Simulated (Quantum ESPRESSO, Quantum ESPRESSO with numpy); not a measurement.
## SnO2 (Cassiterite): gap against V/V0, fitted and tested on a withheld row

System: SnO2 (Cassiterite), 2 Sn and 4 O in the cell, space group P4_2/mnm. Cell as run: a = 4.759, b = 4.759, c = 3.211 Å, angles 90.0, 90.0, 90.0°, 6 atoms. From the study “SnO2 (Cassiterite): band edges against volume”.

Method: DFT PBEsol, scalar-relativistic, plane waves, GBRV ultrasoft pseudopotentials (Quantum ESPRESSO 7.5). Settings shared by all rows: cutoff 45 Ry, 6×6×8 k-mesh. A parabola through the 5 volumes nearest rest with the conduction minimum at Γ gives dE_g/dlnV = -10.10 eV at V/V0 = 1, and the pressures give a bulk modulus of 193 GPa there, so the gap moves by 52 meV/GPa. Semilocal functionals usually give gaps that are too small, and light masses that are too light along with them. Spin–orbit coupling is left out, which can shift and split bands of the heavier elements.

Results; the value marked ? is withheld:

| V/V0 | gap (eV) |
| --- | --- |
| 0.88 | 2.452 |
| 0.91 | 2.034 |
| 0.94 | 1.648 |
| 0.96 | 1.408 |
| 0.98 | 1.182 |
| 1 | 0.971 |
| 1.02 | 0.777 |
| 1.04 | ? |
| 1.06 | 0.437 |

**Question.** Fit the rows given and predict the gap at V/V0 = 1.04.

**Law.** While the same band edges bound the gap, it moves smoothly with the deformation; a parabola in u = ln(V/0.98) holds the slope and its change. In symbols, E_g = c0 + c1 u + c2 u², with gap in eV.

**Fit.** Least squares on 8 rows gives c0 = 1.18361, c1 = -10.5239 and c2 = 12.0933.

| V/V0 | u | computed | fit | computed − fit |
| --- | --- | --- | --- | --- |
| 0.88 | -0.10763 | 2.452 | 2.4564 | -0.0044 |
| 0.91 | -0.074108 | 2.034 | 2.0299 | 0.0041 |
| 0.94 | -0.041673 | 1.648 | 1.6432 | 0.0048 |
| 0.96 | -0.020619 | 1.408 | 1.4057 | 0.0023 |
| 0.98 | 0 | 1.182 | 1.1836 | -0.0016 |
| 1 | 0.020203 | 0.971 | 0.9759 | -0.0049 |
| 1.02 | 0.040005 | 0.777 | 0.7820 | -0.0050 |
| 1.06 | 0.078472 | 0.437 | 0.4323 | 0.0047 |

The slope at u = 0 is -10.5 eV per unit of ln V, the volume deformation potential of the gap.

**Prediction.** At V/V0 = 1.04, u = 0.059423, so the law predicts 0.6009 eV. The computed value is 0.598 eV, 0.0029 below the prediction (0.5 % of it). The row lies between fitted rows, so this is an interpolation. The miss is smaller than the rms residual of the fit, 0.0042.

Wall times in the study that this comes from, which may hold more runs than are used here (Quantum ESPRESSO's pw.x, PBEsol, SnO2, 6 atoms, cutoff 45 Ry), all on 4 MPI ranks of Arm Neoverse V1, shared host:

| run | k-mesh | dense mesh | runs | wall time |
| --- | --- | --- | --- | --- |
| SCF | 4×4×6 | – | 1 | 10 s |
| cell relaxation | 6×6×8 | – | 10 | 74 s to 2.6 min each |
| SCF | 6×6×8 | – | 1 | 26 s |
| states at fixed density | 8×8×12 | 8×8×12 | 9 | 32 to 36 s each |
| bands at fixed density | – | – | 18 | 22 to 31 s each |

Each time is that of one step. Some steps read the files of earlier runs, which need not all be listed here.

[Hosts, paths, dates, database ids (printed as entryN), source tags and the programs' standing remarks are cut or masked in the printed files.]
